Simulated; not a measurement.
The magnon branches computed for FeO, space group C2/m.

Method: LDA with U = 5.85 eV on Fe d; plane-wave spin-polarised DFT, collinear, default PAW files, exchange couplings from one run's states. Settings: cutoff 420 eV, 8×8×4 k-mesh, Fermi-Dirac occupations, smearing width 0.05 eV, search for lower states off, 8×8×4 mesh for the sums, bands up to c44, starting moments 3.5 -3.4 0 0 μB. Functional: LDA with U = 5.85 eV on Fe d. The state is antiferromagnetic and need not be the lowest. Couplings at constrained moments. Moments collapse or turn in other orders of this system. The cell is a computed entry of a database, at its computed volume; whether it is the phase that this substance takes at low temperature was not checked, so the results belong to this structure alone. The program's own search for lower states was off in the run that this rests on.

Adiabatic magnons with no anisotropy gap and no damping. The magnon branches at the labelled points (meV):

```csv
point,branch 1,branch 2
Γ,0.0,0.0
0.45 of the way,15.9,21.0
C,8.1,11.7
0.55 of the way,11.7,19.2
C2,8.1,11.7
0.55 of the way,12.8,15.3
Y2,13.9,18.8
0.55 of the way,17.8,20.6
Γ,0.0,0.0
0.45 of the way,17.4,20.6
M2,22.4,26.5
0.45 of the way,22.5,24.2
D,19.5,23.7
```

The magnon branches as a text plot (rows in meV; labels by their first letter):

```
   26.0 |                                               *****
   24.9 |                                              *
   23.8 |                                             *      ** *
   22.7 |                                            *    ******
   21.6 |      *                        ***             **     *
   20.5 |     * *                      *   *        *  *        *
   19.3 |    *   *       **           *               *
   18.2 |               *  *         *   ****      * *
   17.1 |              *    *       *   *           *
   16.0 |     *   *                         *      *
   14.9 |   ** *      *      **    *   *     *    *
   13.8 |       *  *              * ***      *    *
   12.7 |   *        *         *  **
   11.6 |        *  *   ****    **
   10.5 |  *           *    *                 *  *
    9.4 |  *      *   *      **               *
    8.3 |          ***         **
    7.2 |
    6.1 | *                                     *
    5.0 | *                                    **
    3.9 |
    2.8 |
    1.7 |
    0.6 |*
         Γ          C           C    Y         Γ          M     D
```

Question: What are the main numbers here, and why do they look so?

The highest branch reaches 26.5 meV on this path, at M2. No branch goes negative on this path. Without anisotropy a common turn of all spins costs nothing, so the lowest branch starts at zero at Γ. It rises linearly in q, as in an antiferromagnet.

Cost of the run (SCF, exchange couplings and bands, from a saved state, LDA+U, spin-polarised, FeO, 4 atoms, k-mesh 8×8×4, cutoff 420 eV): 3.6 min of wall time on 2 threads of Arm Neoverse V2, shared host. The earlier runs whose files it reads are not counted.

[Logs and program files are shortened in this print: banners, set-up blocks, solver, clock and traceback lines can be left out without a mark of their own.]

[Logs are printed without paths, hosts, clocks, repeated set-up lines and the standing remarks that a program may print on its own settings, such as how far it seeks lower states.]

[Hosts, paths, dates, database ids (printed as entryN), source tags and the programs' standing remarks are cut or masked in the printed files.]

[Where a cell is said to come from a database of computed structures, the database is the Materials Project.]
